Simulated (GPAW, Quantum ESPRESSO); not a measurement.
Consider SnSb (Stistaite, R-3m).

```xyz
2
Lattice="2.1534 1.2433 3.5737 -2.1534 1.2433 3.5737 0.0000 -2.4865 3.5737" Properties=species:S:1:pos:R:3 pbc="T T T"
Sb    0.0000    0.0000    5.3606
Sn    0.0000    0.0000    0.0000
```

Absorber: atom 2, with 6 Sb at 3.06 Å (octahedral, site symmetry -3m). Method: Quantum ESPRESSO XSpectra, LDA, excited-electron core hole (neutral cell), 8-atom cell with 6.1 Å between holes, 4×4×4 k points, dipole transitions, Lorentzian half width 4.25 eV.

The database entry behind the starting cell is an old determination (1935), so it need not match the best structure at ambient conditions.

Q: Predict the near-edge structure at the Sn K edge.

Main maxima up to 30 eV above the zero (height): 4.3 eV (1.09) and 25.7 eV (1.21). A K edge sees empty p states on the absorber. 

The Sn K spectrum (energy from the energy zero of the input (xe0, at the border of filled and empty states); intensity scaled to a mean of 1 over the first 20 eV; the points at xe0, where the cut of filled states can leave a spike, are interpolated):

| E (eV) | intensity |
| --- | --- |
| -2.0 | 0.52 |
| -1.0 | 0.63 |
| 0.0 | 0.74 |
| 1.0 | 0.84 |
| 2.0 | 0.94 |
| 3.0 | 1.03 |
| 4.0 | 1.07 |
| 5.0 | 1.08 |
| 6.0 | 1.07 |
| 7.0 | 1.04 |
| 8.0 | 1.01 |
| 9.0 | 0.98 |
| 10.0 | 0.96 |
| 11.0 | 0.96 |
| 12.0 | 0.96 |
| 13.0 | 0.96 |
| 14.0 | 0.96 |
| 15.0 | 0.98 |
| 16.0 | 0.99 |
| 17.0 | 1.01 |
| 18.0 | 1.04 |
| 19.0 | 1.07 |
| 20.0 | 1.10 |
| 21.0 | 1.14 |
| 22.0 | 1.17 |
| 23.0 | 1.19 |
| 24.0 | 1.21 |
| 25.0 | 1.21 |
| 26.0 | 1.21 |
| 27.0 | 1.20 |
| 28.0 | 1.18 |
| 29.0 | 1.16 |
| 30.0 | 1.13 |
| 31.0 | 1.12 |
| 32.0 | 1.11 |

XSpectra leaves a spike where filled states are cut (about half a line width round xe0); it is interpolated away in tables and plots. The holes are only 6.1 Å apart, so the shape is probably not converged with cell size; no larger cell was run here. Lifetime broadening is put in by hand, and intensities beyond about 20 eV depend on it and on the partial waves. The structure is a published determination, not relaxed.

Wall times of the underlying runs (LDA, SnSb, cutoff 47 Ry), all on 4 MPI ranks of Arm Neoverse V2, shared host:

| program | run | atoms | k-mesh | core hole | wall time |
| --- | --- | --- | --- | --- | --- |
| Quantum ESPRESSO's pw.x | SCF | 2 | 8×8×8 | – | 7.3 s |
| Quantum ESPRESSO's pw.x | SCF | 8 | 4×4×4 | XCH | 37 s |
| Quantum ESPRESSO's xspectra.x | absorption spectrum | 8 | 4×4×4 | XCH | 32 s |

Each time is that of one step. Some steps read the files of earlier runs, which need not all be listed here.

[Banner, clock and machine lines of the logs are left out without a mark of their own.]

[Logs are printed without paths, hosts, clocks, repeated set-up lines and the standing remarks that a program may print on its own settings, such as how far it seeks lower states.]

[Hosts, paths, dates, database ids (printed as entryN), source tags and the programs' standing remarks are cut or masked in the printed files.]

[Lists of maxima count a maximum above −3 eV only where it reaches 4 % of the highest in the window and stands out from its surroundings by 2 % of it (1.5 % where it reaches 55 %); shoulders and weaker maxima are passed over, and of the rest the first, up to two pre-edge ones and the few strongest are named.]

[This study's Quantum ESPRESSO runs used version 7.5.]
